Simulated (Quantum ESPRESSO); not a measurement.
## W (Tungsten): vibrational entropy S against temperature, fitted and tested on a withheld row

System: W (Tungsten), 1 W in the cell, space group Im-3m. Cell as run: a = 2.757, b = 2.757, c = 2.757 Å, angles 109.5, 109.5, 109.5°, 1 atoms. From the study “W (Tungsten): electron-phonon coupling”.

Method: DFT PBE, scalar-relativistic, plane waves, PseudoDojo norm-conserving pseudopotentials (Quantum ESPRESSO 7.5). Settings shared by all rows: cutoff 74 Ry, 16×16×16 k-mesh, Marzari-Vanderbilt occupations, smearing width 0.02 Ry, 4×4×4 q-mesh, acoustic sum rule “crystal”, DOS mesh 20×20×20. These are harmonic frequencies at zero temperature: anharmonic shifts and linewidths and thermal expansion are left out. Spin-orbit coupling is left out, which can matter for the heavy elements here.

Harmonic thermodynamic functions per atom, summed over the density of states scaled to three modes an atom; melting is ignored.

Results; the value marked ? is withheld:

```csv
temperature (K),vibrational entropy S (J/mol-atom/K)
0,0.00
50,2.20
100,10.15
200,23.94
300,33.32
400,40.23
500,45.67
600,?
700,53.95
800,57.26
900,60.18
1000,62.79
```

**Question.** What vibrational entropy S should the row at temperature = 600 K hold? Fit a suitable law to the other rows.

**Law.** At high temperature the harmonic entropy is S = 3R [ln(T/θ₀) + 1] + b/T², with kθ₀ the geometric mean of ħω, so S − 3R ln T is a straight line in 1/T² (3R = 24.943 J/(mol K), T in K). Only rows from 300 K up are used. In symbols, S − 3R ln T = c0 + c1 (10⁴/T²), with vibrational entropy S in J/mol-atom/K.

**Fit.** Least squares on 7 rows: the means are 0.0388556 for 10⁴/T² and -109.351 for S − 3R ln T; the sums about the means are Sxx = 0.00819644 and Sxy = 0.0453682. So c1 = Sxy/Sxx = 5.5351 and c0 = -109.351 − c1 × 0.0388556 = -109.566.

```csv
temperature (K),10⁴/T²,S − 3R ln T,computed,fit,computed − fit
300,0.11111,-108.9517,33.32,33.321,-0.001
400,0.0625,-109.2175,40.23,40.227,0.003
500,0.04,-109.3435,45.67,45.669,0.001
700,0.020408,-109.4562,53.95,53.953,-0.003
800,0.015625,-109.4769,57.26,57.257,0.003
900,0.012346,-109.4949,60.18,60.177,0.003
1000,0.01,-109.5129,62.79,62.792,-0.002
```

The intercept is 3R (1 − ln θ₀), so θ₀ = exp(1 − c0/3R) = 220 K, or 153 cm⁻¹.

**Prediction.** At temperature = 600 K, 10⁴/T² = 0.027778, the fit gives S − 3R ln T = -109.4122, so the law predicts 50.149 J/mol-atom/K. The computed value is 50.15 J/mol-atom/K, within one unit of its last digit of the prediction. The row lies between fitted rows, so this is an interpolation.

Measured cost of this study's runs, whether or not they are used above (PBE, W, 1 atom, k-mesh 16×16×16, cutoff 74 Ry, q-mesh 4×4×4), on shared hosts:

| program | run | hardware | wall time |
| --- | --- | --- | --- |
| Quantum ESPRESSO's ph.x | phonons by linear response | 4 MPI ranks of Arm Neoverse V1 | 62 min |
| Quantum ESPRESSO's matdyn.x | phonon density of states, Eliashberg function | 1 thread of Arm Neoverse V1 | 39 s |

Each time is that of one step. Some steps read the files of earlier runs, which need not all be listed here.

[Host names and launcher messages were left out of these logs when they were recorded.]

[Logs are printed without paths, hosts, clocks, repeated set-up lines and the standing remarks that a program may print on its own settings, such as how far it seeks lower states.]

[Hosts, paths, dates, database ids (printed as entryN), source tags and the programs' standing remarks are cut or masked in the printed files.]
